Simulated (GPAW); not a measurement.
**GaAs: what the settings do to the optical spectrum**

How far do the settings move the optical read-outs of GaAs?

Program: GPAW 26.7.0. Level of theory: DFT, PBE, plane-wave PAW (GPAW data sets), scalar-relativistic, RPA, optical limit. Results are calculated unless marked as measured.

## Step 1: Starting point

Symmetry: F-43m, No. 216, cubic system. Conventional cell: a = 5.654 Å, b = 5.654 Å, c = 5.654 Å, α = 90.00°, β = 90.00°, γ = 90.00°. Nearest to As lie 4 Ga at 2.45 Å. Ga has 4 As at 2.45 Å nearest. Farther neighbours are not listed.

As a file:

```xyz
2
Lattice="0.0000 2.8268 2.8268 2.8268 0.0000 2.8268 2.8268 2.8268 0.0000" Properties=species:S:1:pos:R:3 pbc="T T T"
As    4.2403    4.2403    4.2403
Ga    0.0000    0.0000    0.0000
```

## Step 2: Bands for the response

At the fixed density, many empty bands are solved on the mesh of the response, since the spectrum sums over them.

This step: DFT, PBE, plane-wave PAW (GPAW data sets), scalar-relativistic, bands at fixed density (GPAW 26.7.0).

File nscf.py:

```python
from ase.dft.bandgap import bandgap
from gpaw import GPAW, FermiDirac

calc = GPAW('gs.gpw').fixed_density(kpts={'size': (13, 13, 13), 'gamma': True}, nbands=37, convergence={'bands': 31},
                                    occupations=FermiDirac(0.001), txt='nscf.txt')
print('gap (eV)', bandgap(calc, output=None)[0])
print('direct gap (eV)', bandgap(calc, direct=True, output=None)[0])
print('top band over the Fermi level (eV)', min(calc.get_eigenvalues(kpt=k)[30] for k in range(len(calc.get_ibz_k_points()))) - calc.get_fermi_level())
calc.write('full.gpw', mode='all')
```

Launch:

```
OMP_NUM_THREADS=1 python nscf.py
```

Numbers of over 12 decimals in the logs are rounded to 6 here.

The log of the run:

```text
Diagonalizing LCAO Hamiltonian
Converting LCAO to pw mode
convergence criteria:
- Maximum integral of absolute [eigenst]ate change: 4e-08 eV^2 / valence electron
maximum number of iterations: 150

SCF iterations
|iter     |      energy | eigst |  dens |
|iter:   1||             | +3.77 |       |
|iter:   2||             | +2.10 |       |
|iter:   3||             | +0.38 |       |
[...]
|iter:   9||             | -6.34 |       |
|iter:  10||             | -7.01 |       |
|iter:  11||             | -7.48c|       |
SCF steps: 11
  __  _  _
 | _ |_)|_||  |
 |__||  | ||/\| - 26.7.0

Versions:
  Python: 3.12.14
  ASE:    3.29.0
  Numpy:  2.5.5
  Scipy:  1.18.1
  Libxc:  7.0.0

Input parameters:
  mode=PW(ecut=550.0),
  convergence={'bands': 31},
  gpts=array([24, 24, 24]),
  kpts=MonkhorstPack(size=(13, 13, 13), gamma=True),
  maxiter=150,
  nbands=37,
  occupations=Occupations(name='fermi-dirac', width=0.001, fixmagmom=False),
  parallel={},
  xc=XC(name='PBE')

--- standard output ---
gap (eV) 0.585887
direct gap (eV) 0.585887
top band over the Fermi level (eV) 31.361639
```

Elapsed: 76 s, on 1 thread of Arm Neoverse V2, shared host; peak memory 0.23 GiB.

Read-outs, printed or worked out from the files:

- gap on the k-mesh: 0.5859 eV
- direct gap on the mesh: 0.5859 eV

## Step 3: Dielectric function, RPA

Transitions between filled and empty bands, summed over the zone, give the optical response, so mesh, band count and broadening shape it.

The induced potential is part of this response.

This step: DFT, PBE, plane-wave PAW (GPAW data sets), scalar-relativistic, RPA, optical limit (GPAW 26.7.0).

File df.py:

```python
from gpaw.response.df import DielectricFunction

df = DielectricFunction('full.gpw', frequencies={'type': 'nonlinear', 'domega0': 0.03, 'omega2': 8},
                        ecut=70,
                        eta=0.12,
                        nbands=31,
                        txt='df.txt')
for direction in ['x']:
    df.get_dielectric_function(xc='RPA', direction=direction, filename=f'df_{direction}.csv')
```

Launch:

```
OMP_NUM_THREADS=1 python df.py
```

The log of the run:

```text
Using integrator: PointIntegrator
NonLinearFrequencyDescriptor(from 0.000 to 47.973 eV, 460 points)
Nonperiodic BCs:  [False False False]
Using integrator: PointIntegrator
NonLinearFrequencyDescriptor(from 0.000 to 47.973 eV, 460 points)
Nonperiodic BCs:  [False False False]

Calculating chi0 body with:
    Ground state adapter containing:
    Number of spins: 1
    Number of kpoints: 2197
    Number of irreducible kpoints: 84
    Number of completely occupied states: 4
    Number of partially occupied states: 4

    Linear response parametrization:
    q_c: [0.0, 0.0, 0.0]
[...]
Calculating chi0 optical extensions with:
    Ground state adapter containing:
    Number of spins: 1
    Number of kpoints: 2197
    Number of irreducible kpoints: 84
    Number of completely occupied states: 4
    Number of partially occupied states: 4

    Linear response parametrization:
    Number of frequency points: 460
    Planewave cutoff: 70.0
    Number of bands: 31
    Number of planewaves: 59
    Broadening (eta): 0.12
Integrating chi0 head and wings.

Symmetries of q_c:
    Direct symmetries (Uq -> q): 24
    Indirect symmetries (TUq -> q): 24
In total 48 allowed symmetries.

84 groups of equivalent kpoints. 96.176604% reduction.

Integral kind: spectral function wings
```

Run time: 8 s. Hardware: 1 thread; peak memory 0.27 GiB.

Read-outs, printed or worked out from the files:

| Property | Result |
| --- | --- |
| electronic dielectric constant ε∞, mean over x, y and z (by symmetry where fewer were run) | 14.26 |

The Im ε, E ∥ x has structure finer than the step of the table below, so its rows give means over 0.5 eV, whole bins alone (the curve runs from 0 to 14.0 eV). Peaks (eV: height): 0.59: 5.87, 2.17: 12.5, 4.24: 19.8, 6.39: 8.33.

Sum at mesh points, not converged in k; values under the direct gap are tails of Lorentzian lines. Im ε, E ∥ x against photon energy; means over each step:

photon energy (eV), Im ε, E ∥ x and a bar:
```
      0.5        3.1 #####
      1.0        1.3 #
      1.5        3.2 #####
      2.0        8.1 ##############
      2.5        9.8 #################
      3.0       10.1 #################
      3.5       11.1 ###################
      4.0       16.0 ############################
      4.5       17.1 ##############################
      5.0       12.9 ######################
      5.5        7.8 #############
      6.0        6.6 ###########
      6.5        6.9 ############
      7.0        3.5 ######
      7.5        3.1 #####
      8.0        2.5 ####
      8.5        2.2 ###
      9.0        2.1 ###
      9.5        1.6 ##
     10.0        1.5 ##
     10.5        1.2 #
     11.0        1.1 #
     11.5        0.9 #
     12.0        0.7 
     12.5        0.6 
     13.0        0.5 
     13.5        0.5
```

## Step 4: Scissors of 2 eV

A scissors shift moves all empty bands up rigidly, as a cheap stand-in for the quasiparticle correction.

df.py, as its differences from that of step 3:

```diff
@@ -6,2 +6,3 @@
                         nbands=31,
+                        eshift=2,
                         txt='df.txt')
```

Launch:

```
OMP_NUM_THREADS=1 python df.py
```

The log of the run:

```text
Using integrator: PointIntegrator
NonLinearFrequencyDescriptor(from 0.000 to 47.973 eV, 460 points)
Nonperiodic BCs:  [False False False]
Using integrator: PointIntegrator
NonLinearFrequencyDescriptor(from 0.000 to 47.973 eV, 460 points)
Nonperiodic BCs:  [False False False]

Calculating chi0 body with:
    Ground state adapter containing:
    Number of spins: 1
    Number of kpoints: 2197
    Number of irreducible kpoints: 84
    Number of completely occupied states: 4
    Number of partially occupied states: 4

    Linear response parametrization:
    q_c: [0.0, 0.0, 0.0]
[...]
Calculating chi0 optical extensions with:
    Ground state adapter containing:
    Number of spins: 1
    Number of kpoints: 2197
    Number of irreducible kpoints: 84
    Number of completely occupied states: 4
    Number of partially occupied states: 4

    Linear response parametrization:
    Number of frequency points: 460
    Planewave cutoff: 70.0
    Number of bands: 31
    Number of planewaves: 59
    Broadening (eta): 0.12
Integrating chi0 head and wings.

Symmetries of q_c:
    Direct symmetries (Uq -> q): 24
    Indirect symmetries (TUq -> q): 24
In total 48 allowed symmetries.

84 groups of equivalent kpoints. 96.176604% reduction.

Integral kind: spectral function wings
```

Run time: 8.1 s. Hardware: 1 thread; peak memory 0.27 GiB.

This step gave:

- electronic dielectric constant ε∞, mean over x, y and z (by symmetry where fewer were run): 8.640
- main peak of Im epsilon, first axis: 6.238 eV

The Im ε has structure finer than the step of the table below, so its rows give means over 0.5 eV, whole bins alone (the curve runs from 0 to 14.0 eV). Peaks (eV: height): base run 0.59: 5.87, 2.17: 12.5, 4.24: 19.8, 6.39: 8.33; scissors of 2 eV 2.59: 6.01, 4.20: 12.4, 6.23: 20.0, 8.39: 8.48.

The runs together. Table of Im ε by photon energy; means over each step:

```tsv
photon energy (eV)	base run	scissors of 2 eV
0.5	3.11	0.0389
1.0	1.27	0.0880
1.5	3.19	0.172
2.0	8.15	0.444
2.5	9.80	3.29
3.0	10.1	1.40
3.5	11.1	3.29
4.0	16.0	8.26
4.5	17.1	9.96
5.0	12.9	10.3
5.5	7.78	11.2
6.0	6.60	16.2
6.5	6.95	17.3
7.0	3.55	13.1
7.5	3.06	7.93
8.0	2.48	6.75
8.5	2.25	7.11
9.0	2.08	3.66
9.5	1.58	3.15
10.0	1.53	2.56
10.5	1.21	2.32
11.0	1.05	2.16
11.5	0.920	1.64
12.0	0.710	1.59
12.5	0.567	1.26
13.0	0.538	1.09
13.5	0.460	0.959
```

ε∞ goes from 14.3 to 8.64, at about the same cost with the bands' step included (this step alone took 8.1 s, against 8 s).

## Step 5: Scissors of 3 eV

The gap is opened by hand; the transitions move up and the static response falls.

df.py, as its differences from that of step 4:

```diff
@@ -6,3 +6,3 @@
                         nbands=31,
-                        eshift=2,
+                        eshift=3,
                         txt='df.txt')
```

Launch:

```
OMP_NUM_THREADS=1 python df.py
```

The log of the run:

```text
Using integrator: PointIntegrator
NonLinearFrequencyDescriptor(from 0.000 to 47.973 eV, 460 points)
Nonperiodic BCs:  [False False False]
Using integrator: PointIntegrator
NonLinearFrequencyDescriptor(from 0.000 to 47.973 eV, 460 points)
Nonperiodic BCs:  [False False False]

Calculating chi0 body with:
    Ground state adapter containing:
    Number of spins: 1
    Number of kpoints: 2197
    Number of irreducible kpoints: 84
    Number of completely occupied states: 4
    Number of partially occupied states: 4

    Linear response parametrization:
    q_c: [0.0, 0.0, 0.0]
[...]
Calculating chi0 optical extensions with:
    Ground state adapter containing:
    Number of spins: 1
    Number of kpoints: 2197
    Number of irreducible kpoints: 84
    Number of completely occupied states: 4
    Number of partially occupied states: 4

    Linear response parametrization:
    Number of frequency points: 460
    Planewave cutoff: 70.0
    Number of bands: 31
    Number of planewaves: 59
    Broadening (eta): 0.12
Integrating chi0 head and wings.

Symmetries of q_c:
    Direct symmetries (Uq -> q): 24
    Indirect symmetries (TUq -> q): 24
In total 48 allowed symmetries.

84 groups of equivalent kpoints. 96.176604% reduction.

Integral kind: spectral function wings
```

It took 8.1 s on 1 thread; peak memory 0.27 GiB.

Numbers from this step:

- electronic dielectric constant ε∞, mean over x, y and z (by symmetry where fewer were run): 7.487
- main peak of Im epsilon, first axis: 7.239 eV

The Im ε has structure finer than the step of the table below, so its rows give means over 0.5 eV, whole bins alone (the curve runs from 0 to 14.0 eV). Peaks (eV: height): base run 0.59: 5.87, 2.17: 12.5, 4.24: 19.8, 6.39: 8.33; scissors of 3 eV 3.59: 5.93, 5.17: 12.6, 7.27: 19.8, 9.42: 8.55.

The runs together. Table of Im ε by photon energy; means over each step:

```tsv
photon energy (eV)	base run	scissors of 3 eV
0.5	3.11	0.0202
1.0	1.27	0.0429
1.5	3.19	0.0716
2.0	8.15	0.114
2.5	9.80	0.193
3.0	10.1	0.464
3.5	11.1	3.30
4.0	16.0	1.43
4.5	17.1	3.31
5.0	12.9	8.27
5.5	7.78	9.99
6.0	6.60	10.3
6.5	6.95	11.3
7.0	3.55	16.2
7.5	3.06	17.4
8.0	2.48	13.2
8.5	2.25	7.99
9.0	2.08	6.80
9.5	1.58	7.18
10.0	1.53	3.69
10.5	1.21	3.18
11.0	1.05	2.59
11.5	0.920	2.35
12.0	0.710	2.18
12.5	0.567	1.66
13.0	0.538	1.61
13.5	0.460	1.28
```

ε∞ goes from 14.3 to 7.49, at about the same cost with the bands' step included (this step alone took 8.1 s, against 8 s).

## Step 6: ALDA kernel

ALDA on top of RPA lets exchange and correlation respond too.

This step: DFT, PBE, plane-wave PAW (GPAW data sets), scalar-relativistic, linear-response TDDFT with the ALDA kernel, optical limit (GPAW 26.7.0).

File df.py:

```python
from gpaw.response.df import DielectricFunction

df = DielectricFunction('full.gpw', frequencies={'type': 'nonlinear', 'domega0': 0.03, 'omega2': 8},
                        ecut=70,
                        eta=0.12,
                        nbands=31,
                        txt='df.txt')
for direction in ['x']:
    df.get_dielectric_function(xc='ALDA', direction=direction, filename=f'df_{direction}.csv')
```

Launch:

```
OMP_NUM_THREADS=1 python df.py
```

The log of the run:

```text
Using integrator: PointIntegrator
NonLinearFrequencyDescriptor(from 0.000 to 47.973 eV, 460 points)
Nonperiodic BCs:  [False False False]
Using integrator: PointIntegrator
NonLinearFrequencyDescriptor(from 0.000 to 47.973 eV, 460 points)
Nonperiodic BCs:  [False False False]

Calculating chi0 body with:
    Ground state adapter containing:
    Number of spins: 1
    Number of kpoints: 2197
    Number of irreducible kpoints: 84
    Number of completely occupied states: 4
    Number of partially occupied states: 4

    Linear response parametrization:
    q_c: [0.0, 0.0, 0.0]
[...]
Calculating chi0 optical extensions with:
    Ground state adapter containing:
    Number of spins: 1
    Number of kpoints: 2197
    Number of irreducible kpoints: 84
    Number of completely occupied states: 4
    Number of partially occupied states: 4

    Linear response parametrization:
    Number of frequency points: 460
    Planewave cutoff: 70.0
    Number of bands: 31
    Number of planewaves: 59
    Broadening (eta): 0.12
Integrating chi0 head and wings.

Symmetries of q_c:
    Direct symmetries (Uq -> q): 24
    Indirect symmetries (TUq -> q): 24
In total 48 allowed symmetries.

84 groups of equivalent kpoints. 96.176604% reduction.

Integral kind: spectral function wings
```

Elapsed: 9.8 s, on 1 thread; peak memory 0.65 GiB.

Read-outs, printed or worked out from the files:

```
electronic dielectric constant ε∞, mean over x, y and z (by symmetry where fewer were run) : 14.96
```

The Im ε has structure finer than the step of the table below, so its rows give means over 0.25 eV, whole bins alone (the curve runs from 0 to 14.0 eV). Peaks (eV: height): base run 0.587: 5.87, 2.169: 12.5, 4.245: 19.8, 6.387: 8.33; ALDA kernel 0.587: 5.97, 2.169: 13.4, 4.245: 21.6.

The runs together. Im ε against photon energy; means over each step:

```tsv
photon energy (eV)	base run	ALDA kernel
0.25	0.699	0.715
0.50	3.87	3.94
0.75	2.69	2.75
1.00	1.05	1.09
1.25	1.89	2.00
1.50	3.84	4.05
1.75	3.19	3.44
2.00	8.47	9.18
2.25	10.9	11.7
2.50	9.49	10.3
2.75	10.3	11.3
3.00	10.7	11.7
3.25	9.22	10.2
3.50	11.1	12.4
3.75	13.0	14.5
4.00	16.0	18.0
4.25	18.5	20.2
4.50	16.7	17.9
4.75	16.8	17.1
5.00	12.6	12.1
5.25	9.13	8.94
5.50	7.19	7.22
5.75	7.80	7.84
6.00	6.03	6.18
6.25	7.34	7.54
6.50	7.33	6.94
6.75	4.80	4.50
7.00	3.42	3.26
7.25	3.13	3.07
7.50	3.14	3.06
7.75	2.63	2.56
8.00	2.48	2.44
8.25	2.40	2.35
8.50	2.27	2.22
8.75	2.11	2.10
9.00	2.19	2.13
9.25	1.75	1.69
9.50	1.56	1.51
9.75	1.55	1.53
10.00	1.58	1.52
10.25	1.33	1.27
10.50	1.22	1.20
10.75	1.11	1.08
11.00	1.05	1.02
11.25	0.982	0.926
11.50	0.926	0.876
11.75	0.815	0.750
12.00	0.700	0.658
12.25	0.662	0.618
12.50	0.550	0.522
12.75	0.549	0.527
13.00	0.536	0.512
13.25	0.512	0.490
13.50	0.446	0.434
13.75	0.455	0.447
```

ε∞ goes from 14.3 to 15.0, at about the same cost with the bands' step included (this step alone took 9.8 s, against 8 s).

(Continued in part 2 of 2.)

[Machine, clock and banner lines and Python warnings are left out of the logs.]

[Logs are printed without paths, hosts, clocks, repeated set-up lines and the standing remarks that a program may print on its own settings, such as how far it seeks lower states.]

[Hosts, paths, dates, database ids (printed as entryN), source tags and the programs' standing remarks are cut or masked in the printed files.]
